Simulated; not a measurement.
**Charge state 0 of Lu_Zn in ZnCl2 (I-42d)**

Wanted: the geometry of Lu_Zn at charge 0 in ZnCl2 (I-42d), and the states that it brings. We take a cell of 72 host atoms with 1 Zn taken out and 1 Lu put in.

Calculated with an electronic-structure code; plane-wave PAW DFT, PBEsol; relaxation and single points of a defect supercell.

### 1. Set-up

The cell holds 72 atoms: 23 Zn, 48 Cl and 1 Lu. Cell: a = 12.697 Å, b = 12.697 Å, c = 19.045 Å, α = 127.7°, β = 127.7°, γ = 77.2°. It derives from ZnCl2 (space group I-42d). Nearest the centre at fractional (0.375, 0.625, 0.500): Lu25 at 0.00 Å, Cl28 at 2.27 Å, Cl63 at 2.27 Å, Cl11 at 2.27 Å, Cl30 at 2.27 Å, Zn50 at 3.74 Å, Zn26 at 3.74 Å, Zn62 at 3.74 Å.

The host's dielectric constants go in as inputs: (2.95, 2.95, 3.06) for the electrons alone, (4.67, 4.67, 6.19) with the ions, computed on the host (DFPT, PBEsol).

The cell's shortest repeat is 12.7 Å.

Spin is on, and the cell's moment is fixed at 1 μB.

### 2. Geometry, PBEsol

Each atom starts 0.03 Å or so off its site in a random direction. Forces are taken at one point at (¼, ¼, ¼). The electron count is odd, so at least one spin is unpaired; this run locks the moment at 1 μB.

Contents of q0_M1.relax/input.yaml:

```yaml
crystal:
  lattice:
    - [-5.59994507, 5.59994507, 9.92403999]
    - [5.59994507, -5.59994507, 9.92403999]
    - [8.3999176, 8.3999176, -14.88605998]
  atoms:
    - { symbol: Zn, position: [0.375, 0.125, 0.16666667] }
    - { symbol: Zn, position: [0.0, 0.0, 0.0] }
    - { symbol: Cl, position: [0.05164245, 0.0625, 0.1594283] }
    - { symbol: Cl, position: [0.4375, 0.17664245, 0.32609497] }
    - { symbol: Cl, position: [0.1875, 0.44835755, 0.00723837] }
    - { symbol: Cl, position: [0.32335755, 0.3125, 0.17390503] }
    - { symbol: Zn, position: [0.375, 0.125, 0.5] }
    - { symbol: Zn, position: [0.0, 0.0, 0.33333333] }
    - { symbol: Cl, position: [0.05164245, 0.0625, 0.49276163] }
    - { symbol: Cl, position: [0.4375, 0.17664245, 0.6594283] }
    - { symbol: Cl, position: [0.1875, 0.44835755, 0.3405717] }
    - { symbol: Cl, position: [0.32335755, 0.3125, 0.50723837] }
    - { symbol: Zn, position: [0.375, 0.125, 0.83333333] }
    - { symbol: Zn, position: [0.0, 0.0, 0.66666667] }
    - { symbol: Cl, position: [0.05164245, 0.0625, 0.82609497] }
    - { symbol: Cl, position: [0.4375, 0.17664245, 0.99276163] }
    - { symbol: Cl, position: [0.1875, 0.44835755, 0.67390503] }
    - { symbol: Cl, position: [0.32335755, 0.3125, 0.8405717] }
    - { symbol: Zn, position: [0.375, 0.625, 0.16666667] }
    - { symbol: Zn, position: [0.0, 0.5, 0.0] }
    - { symbol: Cl, position: [0.05164245, 0.5625, 0.1594283] }
    - { symbol: Cl, position: [0.4375, 0.67664245, 0.32609497] }
    - { symbol: Cl, position: [0.1875, 0.94835755, 0.00723837] }
    - { symbol: Cl, position: [0.32335755, 0.8125, 0.17390503] }
    - { symbol: Lu, position: [0.375, 0.625, 0.5] }
    - { symbol: Zn, position: [0.0, 0.5, 0.33333333] }
    - { symbol: Cl, position: [0.05164245, 0.5625, 0.49276163] }
    - { symbol: Cl, position: [0.4375, 0.67664245, 0.6594283] }
    - { symbol: Cl, position: [0.1875, 0.94835755, 0.3405717] }
    - { symbol: Cl, position: [0.32335755, 0.8125, 0.50723837] }
    - { symbol: Zn, position: [0.375, 0.625, 0.83333333] }
    - { symbol: Zn, position: [0.0, 0.5, 0.66666667] }
    - { symbol: Cl, position: [0.05164245, 0.5625, 0.82609497] }
    - { symbol: Cl, position: [0.4375, 0.67664245, 0.99276163] }
    - { symbol: Cl, position: [0.1875, 0.94835755, 0.67390503] }
    - { symbol: Cl, position: [0.32335755, 0.8125, 0.8405717] }
    - { symbol: Zn, position: [0.875, 0.125, 0.16666667] }
    - { symbol: Zn, position: [0.5, 0.0, 0.0] }
    - { symbol: Cl, position: [0.55164245, 0.0625, 0.1594283] }
    - { symbol: Cl, position: [0.9375, 0.17664245, 0.32609497] }
    - { symbol: Cl, position: [0.6875, 0.44835755, 0.00723837] }
    - { symbol: Cl, position: [0.82335755, 0.3125, 0.17390503] }
    - { symbol: Zn, position: [0.875, 0.125, 0.5] }
    - { symbol: Zn, position: [0.5, 0.0, 0.33333333] }
    - { symbol: Cl, position: [0.55164245, 0.0625, 0.49276163] }
    - { symbol: Cl, position: [0.9375, 0.17664245, 0.6594283] }
    - { symbol: Cl, position: [0.6875, 0.44835755, 0.3405717] }
    - { symbol: Cl, position: [0.82335755, 0.3125, 0.50723837] }
    - { symbol: Zn, position: [0.875, 0.125, 0.83333333] }
    - { symbol: Zn, position: [0.5, 0.0, 0.66666667] }
    - { symbol: Cl, position: [0.55164245, 0.0625, 0.82609497] }
    - { symbol: Cl, position: [0.9375, 0.17664245, 0.99276163] }
    - { symbol: Cl, position: [0.6875, 0.44835755, 0.67390503] }
    - { symbol: Cl, position: [0.82335755, 0.3125, 0.8405717] }
    - { symbol: Zn, position: [0.875, 0.625, 0.16666667] }
    - { symbol: Zn, position: [0.5, 0.5, 0.0] }
    - { symbol: Cl, position: [0.55164245, 0.5625, 0.1594283] }
    - { symbol: Cl, position: [0.9375, 0.67664245, 0.32609497] }
    - { symbol: Cl, position: [0.6875, 0.94835755, 0.00723837] }
    - { symbol: Cl, position: [0.82335755, 0.8125, 0.17390503] }
    - { symbol: Zn, position: [0.875, 0.625, 0.5] }
    - { symbol: Zn, position: [0.5, 0.5, 0.33333333] }
    - { symbol: Cl, position: [0.55164245, 0.5625, 0.49276163] }
    - { symbol: Cl, position: [0.9375, 0.67664245, 0.6594283] }
    - { symbol: Cl, position: [0.6875, 0.94835755, 0.3405717] }
    - { symbol: Cl, position: [0.82335755, 0.8125, 0.50723837] }
    - { symbol: Zn, position: [0.875, 0.625, 0.83333333] }
    - { symbol: Zn, position: [0.5, 0.5, 0.66666667] }
    - { symbol: Cl, position: [0.55164245, 0.5625, 0.82609497] }
    - { symbol: Cl, position: [0.9375, 0.67664245, 0.99276163] }
    - { symbol: Cl, position: [0.6875, 0.94835755, 0.67390503] }
    - { symbol: Cl, position: [0.82335755, 0.8125, 0.8405717] }
  host:
    repeats: [2, 2, 3]
    atoms:
      - { symbol: Zn, position: [0.75, 0.25, 0.5] }
      - { symbol: Zn, position: [0.0, 0.0, 0.0] }
      - { symbol: Cl, position: [0.1032849, 0.125, 0.4782849] }
      - { symbol: Cl, position: [0.875, 0.3532849, 0.9782849] }
      - { symbol: Cl, position: [0.375, 0.8967151, 0.0217151] }
      - { symbol: Cl, position: [0.6467151, 0.625, 0.5217151] }
basis:
  ecutwfc: 420
  xc_grid: 2
hamiltonian:
  xc: pbesol
kpoints:
  mp_grid: { grid: [1, 1, 1], shift: [0.25, 0.25, 0.25] }
magnetization:
  spin_polarized: true
  initial_magnetization: 1
  spin_locking: { lock_magnetization: hard }
scf:
  occupations: { method: fixed }
  max_iter: 100
output:
  forces: true
  charged_corrections:
    epsilon: [2.95, 2.95, 3.06]
    static_epsilon: [4.67, 4.67, 6.19]
    defect_position: [0.375, 0.625, 0.5]
relax:
  f_tol: 0.02
  max_steps: 80
  random_displacement: { amplitude: 0.03, seed: 6408 }
checkpoint:
  write: "../q0_M1.relax.run"
  compress: false
  write_wavefunctions: true
  write_every: 100000
```

On the command line:

```
> dft run input.yaml --threads 4 --pin off --max-ram 6594MiB --backend cpu --events-out ev --progress --plain --runs-dir out
```

Numbers of over 12 decimals in the logs are rounded to 6 here.

Output:

```text
[... repeated set-up lines and file paths are left out, and long positions are rounded to six places ...]
Engine: dft, aarch64-unknown-linux-gnu
Pseudopotentials: kind: paw
Pseudopotential: Zn, paw, valence charge 12, recommended cutoff 420 eV (normal), Zn.paw
Pseudopotential: Cl, paw, valence charge 7, recommended cutoff 420 eV (normal), Cl.paw
Pseudopotential: Lu, paw, valence charge 25, recommended cutoff 420 eV (normal), Lu.paw
Functional definition: PBEsol
  exchange = pbesol_x
  correlation = pbesol_c
Crystal: 72 atoms, lattice volume = 1867.271 Å³
Basis set: ecut = 420 eV, 36509 PW (Γ), exchange–correlation on 180×180×256 points (8 copies of the dense FFT grid, shifted against one another)
Bands: 391, of which v1, the nominal top of the filled ones, is band 319 counted from 1 (318 counted from 0)
Symmetry: 1 space group operations
k-points: 1
Non-local potential: Zn, projectors of the file, l = 0: 2, l = 1: 2, l = 2: 3, l = 3: 1
Non-local potential: Cl, projectors of the file, l = 0: 2, l = 1: 2, l = 2: 2
Non-local potential: Lu, projectors of the file, l = 0: 3, l = 1: 2, l = 2: 2, l = 3: 3
PAW form: soft (Blöchl's): semilocal exchange-correlation on the pseudo side does not see the compensation charge
PAW frozen core: Zn, regenerated for the run's functional, and the local potential with it (the file was generated under x = pbe(κ = 0.804, μ = 0.219515), c = pbe(β = 0.066725))
PAW frozen core: Cl, regenerated for the run's functional, and the local potential with it (the file was generated under x = pbe(κ = 0.804, μ = 0.219515), c = pbe(β = 0.066725))
PAW frozen core: Lu, regenerated for the run's functional, and the local potential with it (the file was generated under x = pbe(κ = 0.804, μ = 0.219515), c = pbe(β = 0.066725))
PAW one-centre angular grid: Zn, 590 points (default); XC on 64 Gauss nodes
PAW one-centre angular grid: Cl, 110 points (default); XC on 64 Gauss nodes
PAW one-centre angular grid: Lu, 590 points (default); XC on 64 Gauss nodes
Initial density: superposition of atomic densities (chi_scale 0.1, normalization cell, long waves kept (reshape's long-wave potential 0.35 eV rms))
Starting moments: Σ|m| = 1 μB on 72 of 72 sites
Initial wavefunctions: pseudopotential atomic-orbital guess
Functional: x = pbesol(κ = 0.804, μ = 0.123457), c = pbesol(β = 0.046)
SCF iter   1: F=—  HF=-141117.838386 eV  |F-HF|=—  |Δ(HF+E_count)|=         —  Δρ=4.25e-2 (↑4.15e-2 ↓4.25e-2)  dr2=2.78e2  dr2_m=2.75e-2  M=1.000 μB ∫|m|=1.021 μB  β_m=0.30  ethr=3.10e-3  ⟨swp⟩=5.0  Hψ=2674  notcnv=0  defer=136
preconditioner: auto → Resta (q_TF=auto, 2.281 Å⁻¹)  ε∞=3.8  [insulator: Δε(μ)=0.011 eV  Ē_g=12.829 eV  n_scr=374 (ndim 8)  ℏωp=21.6 eV  f_vac=0.105  ε∞_Penn≈3.8]
spin=Collinear: Resta preconditioning applied to the charge; magnetization (m = ρ↑ − ρ↓) channel mixes plain (no charge-response kernel on spin).
SCF iter   2: F=—  HF=-141079.267757 eV  |F-HF|=—  |Δ(HF+E_count)|=    3.86e1  Δρ=1.64e-2 (↑1.55e-2 ↓1.64e-2)  dr2=1.89e1  dr2_m=1.92e-2  M=1.000 μB ∫|m|=1.008 μB  β_m=0.33  ethr=3.10e-3  ⟨swp⟩=5.0  Hψ=1794  notcnv=0  defer=140
SCF iter   3: F=—  HF=-141073.164880 eV  |F-HF|=—  |Δ(HF+E_count)|=    6.10e0  Δρ=8.50e-3 (↑7.92e-3 ↓8.50e-3)  dr2=5.59e0  dr2_m=5.22e-3  M=1.000 μB ∫|m|=1.017 μB  β_m=0.41  ethr=2.96e-3  ⟨swp⟩=5.0  Hψ=1214  notcnv=0  defer=141
SCF iter   4: F=—  HF=-141071.039022 eV  |F-HF|=—  |Δ(HF+E_count)|=    2.13e0  Δρ=3.07e-3 (↑2.89e-3 ↓3.07e-3)  dr2=8.08e-1  dr2_m=2.60e-3  M=1.000 μB ∫|m|=1.039 μB  β_m=0.44  ethr=8.77e-4  ⟨swp⟩=3.0  Hψ=1501  notcnv=0  defer=141
SCF iter   5: F=—  HF=-141070.914125 eV  |F-HF|=—  |Δ(HF+E_count)|=   1.25e-1  Δρ=1.36e-3 (↑1.36e-3 ↓1.29e-3)  dr2=1.25e-1  dr2_m=5.07e-4  M=1.000 μB ∫|m|=1.058 μB  β_m=0.72  ethr=1.27e-4  ⟨swp⟩=2.5  Hψ=1392  notcnv=0  defer=141
SCF iter   6: F=—  HF=-141071.061387 eV  |F-HF|=—  |Δ(HF+E_count)|=   1.47e-1  Δρ=1.10e-3 (↑1.10e-3 ↓1.08e-3)  dr2=4.95e-2  dr2_m=2.16e-5  M=1.000 μB ∫|m|=1.071 μB  β_m=0.64  ethr=1.96e-5  ⟨swp⟩=5.0  Hψ=1298  notcnv=0  defer=141
SCF iter   7: F=—  HF=-141071.047247 eV  |F-HF|=—  |Δ(HF+E_count)|=   1.41e-2  Δρ=2.33e-4 (↑2.33e-4 ↓2.32e-4)  dr2=4.03e-3  dr2_m=6.39e-6  M=1.000 μB ∫|m|=1.072 μB  β_m=0.60  ethr=7.76e-6  ⟨swp⟩=3.5  Hψ=1395  notcnv=0  defer=141
SCF iter   8: F=—  HF=-141071.048796 eV  |F-HF|=—  |Δ(HF+E_count)|=   1.55e-3  Δρ=8.71e-5 (↑8.71e-5 ↓7.92e-5)  dr2=9.61e-4  dr2_m=2.53e-6  M=1.000 μB ∫|m|=1.073 μB  β_m=0.80  ethr=6.33e-7  ⟨swp⟩=2.0  Hψ=1387  notcnv=0  defer=141
SCF iter   9: F=—  HF=-141071.050062 eV  |F-HF|=—  |Δ(HF+E_count)|=   1.27e-3  Δρ=2.87e-5 (↑2.79e-5 ↓2.87e-5)  dr2=7.98e-5  dr2_m=1.04e-6  M=1.000 μB ∫|m|=1.073 μB  β_m=0.79  ethr=1.51e-7  ⟨swp⟩=2.5  Hψ=1285  notcnv=0  defer=141
SCF iter  10: F=—  HF=-141071.050169 eV  |F-HF|=—  |Δ(HF+E_count)|=   1.07e-4  Δρ=1.94e-5 (↑1.94e-5 ↓1.61e-5)  dr2=1.96e-5  dr2_m=7.34e-7  M=1.000 μB ∫|m|=1.073 μB  β_m=0.68  ethr=1.25e-8  ⟨swp⟩=2.5  Hψ=1284  notcnv=0  defer=141
SCF iter  11: F=—  HF=-141071.050167 eV  |F-HF|=—  |Δ(HF+E_count)|=   1.95e-6  Δρ=7.50e-6 (↑7.50e-6 ↓5.93e-6)  dr2=2.41e-6  dr2_m=1.50e-7  M=1.000 μB ∫|m|=1.073 μB  β_m=0.72  ethr=1.57e-9  ⟨swp⟩=4.5  Hψ=2619  notcnv=0
SCF iter  12: F=-141071.050171 eV  HF=-141071.050171 eV  |F-HF|=5.34e-7  |Δ(HF+E_count)|=   3.57e-6  Δρ=2.17e-6 (↑2.17e-6 ↓2.09e-6)  dr2=4.23e-7  dr2_m=3.81e-9  M=1.000 μB ∫|m|=1.073 μB  ethr=3.79e-10  ⟨swp⟩=4.0  Hψ=2361  notcnv=0
SCF 1 converged in 12 iterations: F = -141071.050171 eV  dr2 = 4.23e-7
  greatest PAW one-centre occupation: 0.998 electrons in one spin orbital (limit 2), on the Lu atom at site 24 (counted from 0), in its partial waves of l = 0
relax step   1: F+E_penalty+E_count = -141071.05017109 eV  Δ(F+E_penalty+E_count) = +0.000e0 eV  max|allowed force component| = 2.301e0 eV/Å  Δτ_max = 0.0000 Å  (12 SCF iters, dr2 threshold 1.00e-5 eV, accepted)
[... the SCF cycles and remarks between the steps are left out from here to the last step ...]
relax step   2: F+E_penalty+E_count = -141072.36560723 eV  Δ(F+E_penalty+E_count) = -1.315e0 eV  max|allowed force component| = 3.064e-1 eV/Å  Δτ_max = 0.1948 Å  (7 SCF iters, dr2 threshold 1.00e-4 eV, accepted)
relax step   3: F+E_penalty+E_count = -141072.51063538 eV  Δ(F+E_penalty+E_count) = -1.450e-1 eV  max|allowed force component| = 1.187e-1 eV/Å  Δτ_max = 0.2000 Å  (9 SCF iters, dr2 threshold 5.87e-6 eV, accepted)
relax step   4: F+E_penalty+E_count = -141072.52245568 eV  Δ(F+E_penalty+E_count) = -1.182e-2 eV  max|allowed force component| = 9.100e-2 eV/Å  Δτ_max = 0.1488 Å  (10 SCF iters, dr2 threshold 8.81e-7 eV, accepted)
relax step   5: F+E_penalty+E_count = -141072.54107683 eV  Δ(F+E_penalty+E_count) = -1.862e-2 eV  max|allowed force component| = 7.456e-2 eV/Å  Δτ_max = 0.0934 Å  (10 SCF iters, dr2 threshold 1.24e-6 eV, accepted)
relax step   6: F+E_penalty+E_count = -141072.55173321 eV  Δ(F+E_penalty+E_count) = -1.066e-2 eV  max|allowed force component| = 8.425e-2 eV/Å  Δτ_max = 0.0667 Å  (8 SCF iters, dr2 threshold 3.27e-6 eV, accepted)
relax step   7: F+E_penalty+E_count = -141072.59242755 eV  Δ(F+E_penalty+E_count) = -4.069e-2 eV  max|allowed force component| = 1.367e-1 eV/Å  Δτ_max = 0.1965 Å  (10 SCF iters, dr2 threshold 4.77e-6 eV, accepted)
relax step   8: F+E_penalty+E_count = -141072.64969365 eV  Δ(F+E_penalty+E_count) = -5.727e-2 eV  max|allowed force component| = 3.373e-1 eV/Å  Δτ_max = 0.1955 Å  (9 SCF iters, dr2 threshold 1.87e-5 eV, accepted)
relax step   9: F+E_penalty+E_count = -141072.69947413 eV  Δ(F+E_penalty+E_count) = -4.978e-2 eV  max|allowed force component| = 5.281e-1 eV/Å  Δτ_max = 0.1945 Å  (7 SCF iters, dr2 threshold 1.00e-4 eV, accepted)
relax step  10: F+E_penalty+E_count = -141072.82882099 eV  Δ(F+E_penalty+E_count) = -1.293e-1 eV  max|allowed force component| = 2.287e-1 eV/Å  Δτ_max = 0.1177 Å  (7 SCF iters, dr2 threshold 1.00e-4 eV, accepted)
relax step  11: F+E_penalty+E_count = -141072.92218160 eV  Δ(F+E_penalty+E_count) = -9.336e-2 eV  max|allowed force component| = 1.682e-1 eV/Å  Δτ_max = 0.1924 Å  (9 SCF iters, dr2 threshold 9.82e-6 eV, accepted)
relax step  12: F+E_penalty+E_count = -141072.94826828 eV  Δ(F+E_penalty+E_count) = -2.609e-2 eV  max|allowed force component| = 1.304e-1 eV/Å  Δτ_max = 0.1481 Å  (9 SCF iters, dr2 threshold 5.31e-6 eV, accepted)
relax step  13: F+E_penalty+E_count = -141072.95803301 eV  Δ(F+E_penalty+E_count) = -9.765e-3 eV  max|allowed force component| = 5.003e-2 eV/Å  Δτ_max = 0.0357 Å  (6 SCF iters, dr2 threshold 9.20e-6 eV, accepted)
relax step  14: F+E_penalty+E_count = -141072.96025745 eV  Δ(F+E_penalty+E_count) = -2.224e-3 eV  max|allowed force component| = 3.571e-2 eV/Å  Δτ_max = 0.0465 Å  (9 SCF iters, accepted)
relax step  15: F+E_penalty+E_count = -141072.96075937 eV  Δ(F+E_penalty+E_count) = -5.019e-4 eV  max|allowed force component| = 4.252e-2 eV/Å  Δτ_max = 0.0337 Å  (8 SCF iters, accepted)
relax step  16: F+E_penalty+E_count = -141072.96188202 eV  Δ(F+E_penalty+E_count) = -1.123e-3 eV  max|allowed force component| = 5.766e-3 eV/Å  Δτ_max = 0.0196 Å  (6 SCF iters, dr2 threshold 9.21e-7 eV, accepted)
iter 1 solved again at ethr=1.27e-10 eV; its pass at ethr=3.10e-3 eV (dr2=8.08e-7 eV) is discarded
SCF iter   1: F=—  HF=-141072.961882 eV  |F-HF|=—  |Δ(HF+E_count)|=         —  Δρ=2.15e-6 (↑2.15e-6 ↓2.14e-6)  dr2=8.08e-7  dr2_m=1.54e-9  M=1.000 μB ∫|m|=1.063 μB  β_m=0.30  ethr=1.27e-10  ⟨swp⟩=1.0  Hψ=1972  notcnv=0  defer=136
SCF iter   2: F=—  HF=-141072.961882 eV  |F-HF|=—  |Δ(HF+E_count)|=   5.70e-9  Δρ=1.62e-6 (↑1.62e-6 ↓1.61e-6)  dr2=5.34e-7  dr2_m=8.96e-10  M=1.000 μB ∫|m|=1.063 μB  β_m=0.52  ethr=1.27e-10  ⟨swp⟩=2.0  Hψ=1168  notcnv=0  defer=136
SCF iter   3: F=—  HF=-141072.961882 eV  |F-HF|=—  |Δ(HF+E_count)|=   9.24e-8  Δρ=1.04e-6 (↑1.04e-6 ↓1.04e-6)  dr2=1.82e-7  dr2_m=1.86e-10  M=1.000 μB ∫|m|=1.063 μB  β_m=0.50  ethr=8.38e-11  ⟨swp⟩=2.0  Hψ=1287  notcnv=0  defer=136
SCF iter   4: F=-141072.961882 eV  HF=-141072.961882 eV  |F-HF|=4.45e-9  |Δ(HF+E_count)|=   2.24e-8  Δρ=3.22e-7 (↑3.22e-7 ↓3.06e-7)  dr2=8.12e-9  dr2_m=7.25e-11  M=1.000 μB ∫|m|=1.063 μB  ethr=1.57e-11  ⟨swp⟩=5.0  Hψ=2717  notcnv=0
SCF 17 converged in 4 iterations: F = -141072.961882 eV  dr2 = 8.12e-9
relax step  17: F+E_penalty+E_count = -141072.96188231 eV  Δ(F+E_penalty+E_count) = -2.910e-7 eV  max|allowed force component| = 5.954e-3 eV/Å  Δτ_max = 0.0000 Å  (4 SCF iters, accepted)
NSCF: frozen V_eff on 1 k-points
the band table was solved once a step of the walk had ended and its energy, with any forces and stress, was formed, with the checks that follow a solve (3177 applications of the Hamiltonian). They found nothing against the state; [...]
SCF converged after 4 iterations
Magnetization: 1.0000 μB (319.0000 up, 318.0000 down)
Absolute magnetization: 1.0652 μB (∫|ρ↑−ρ↓|, with the PAW one-centre terms)
Spin contamination: 0.0020 ħ² per cell (⟨S²⟩ above its minimum at these occupations)
Per-site moments (μB) at R_I (Å): [(-3.382923428917406e-6, 0.933921), (8.064753222320036e-6, 0.930281), (7.310626499000947e-6, 0.930281), [... 69 left out ...]
Free energy (F): -141072.961882 eV
Harris-Foulkes:  -141072.961882 eV  (|F-HF|=4.45e-9)
Internal energy: -141072.961882 eV  (E = F + TS)
E sigma→0 (E₀):  -141072.961882 eV
Fermi energy:    4.215240 (↑ 4.215240, ↓ 1.246393) eV
--- Per-component energies (eV) ---
  E_band       = -2361.588412
  E_kinetic    = 11132.981013
  E_local      = -76259.252132  (includes V_loc(G=0)·N_el)
  E_nonlocal   = 16200.722376
  E_hartree    = 31271.278676
  E_xc         = -8384.686350
  E_vxc        = -7239.958123  (∫ρ·V_xc dr)
  E_paw        = -79316.249037  (= ΣΔE_a)
  E_vpaw       = -8738.636179  (= ΣTr[D̂ρ^β])
  E_aug_tail   = -0.003903  (compensation charges beyond the density's cutoff)
  E_ewald      = -35741.048598
  E_core_change = 23.296072  (= ΣΔE_core)
  E_smearing   = -0.000000  (= −TS)
  E_closure    = 0.000000  (closes the sum)
  Σ components = -141072.961882   (vs F -141072.961882, Δ=0.00e0)
--- Forces (eV/Å), atoms counted from 1 ---
  atom   1  Zn     0.00101329    -0.00112362     0.00071086
  atom   2  Zn     0.00055872     0.00142896    -0.00063226
  [... 8 atoms left out ...]
  atom  11  Cl     0.00595606     0.00003131     0.00327695
  atom  12  Cl    -0.00063812    -0.00170211     0.00006232
  [... 12 atoms left out ...]
  atom  25  Lu    -0.00409885     0.00174838    -0.00344430
  atom  26  Zn    -0.00035170    -0.00403881    -0.00430164
  [... 1 atom left out ...]
  atom  28  Cl    -0.00084418    -0.00010497     0.00059039
  [... 1 atom left out ...]
  atom  30  Cl    -0.00021003    -0.00068267    -0.00043181
  [... 19 atoms left out ...]
  atom  50  Zn    -0.00030296     0.00146087     0.00052624
  [... 11 atoms left out ...]
  atom  62  Zn     0.00122239     0.00044084    -0.00243064
  atom  63  Cl     0.00054928    -0.00014832    -0.00063785
  [... 4 atoms left out ...]
  atom  68  Zn     0.00199545     0.00142021    -0.00023989
  [... 4 atoms left out ...]
  max |Σ_I F_I| component: 1.40e-4 eV/Å
--- Band table (eV) ---
  k-point 0 ↑: bands = ["-52.9476", "-23.7874", "-23.7051", "-23.6906", [... 383 left out ...] "9.8522", "9.9295", "9.9495", "9.9810"]
  k-point 0 ↓: bands = ["-52.9027", "-23.7556", "-23.6544", "-23.5663", [... 383 left out ...] "9.8673", "9.9387", "9.9616", "9.9866"]
--- Relaxed structure (17 steps of the walk, 17 accepted, 0 SCFs on fresh bases) ---
  F+E_penalty+E_count = -141072.96188231 eV   max|allowed force component| = 5.954e-3 eV/Å
  atoms:
    - { symbol: Zn, position: [0.377073, 0.123393, 0.165918] }
    - { symbol: Zn, position: [0.000782, -0.004126, -0.000108] }
    [... 8 atoms left out ...]
    - { symbol: Cl, position: [0.201942, 0.374307, 0.308033] }
    - { symbol: Cl, position: [0.324734, 0.316415, 0.512476] }
    [... 12 atoms left out ...]
    - { symbol: Lu, position: [0.334166, 0.604834, 0.479431] }
    - { symbol: Zn, position: [0.030013, 0.526666, 0.349953] }
    [... 1 atom left out ...]
    - { symbol: Cl, position: [0.443146, 0.674418, 0.668400] }
    [... 1 atom left out ...]
    - { symbol: Cl, position: [0.316010, 0.825545, 0.505561] }
    [... 19 atoms left out ...]
    - { symbol: Zn, position: [0.502113, 0.009236, 0.669797] }
    [... 11 atoms left out ...]
    - { symbol: Zn, position: [0.503031, 0.495719, 0.326885] }
    - { symbol: Cl, position: [0.545627, 0.570487, 0.488068] }
    [... 4 atoms left out ...]
    - { symbol: Zn, position: [0.506936, 0.494525, 0.676617] }
    [... 4 atoms left out ...]
```

It took 23 min on 4 threads of Arm Neoverse V2, shared host; peak memory 4.8 GiB.

(Part 1 of 2 ends here.)

[Logs are printed without paths, hosts, clocks, repeated set-up lines and the standing remarks that a program may print on its own settings, such as how far it seeks lower states.]

[Hosts, paths, dates, database ids (printed as entryN), source tags and the programs' standing remarks are cut or masked in the printed files.]

[A defect's name tells the site on which it was built; relaxed atoms can leave that site.]

[For some hosts the program warned that the k-mesh of the response run may be too coarse for force constants and the static dielectric constant; such warnings are not shown here.]
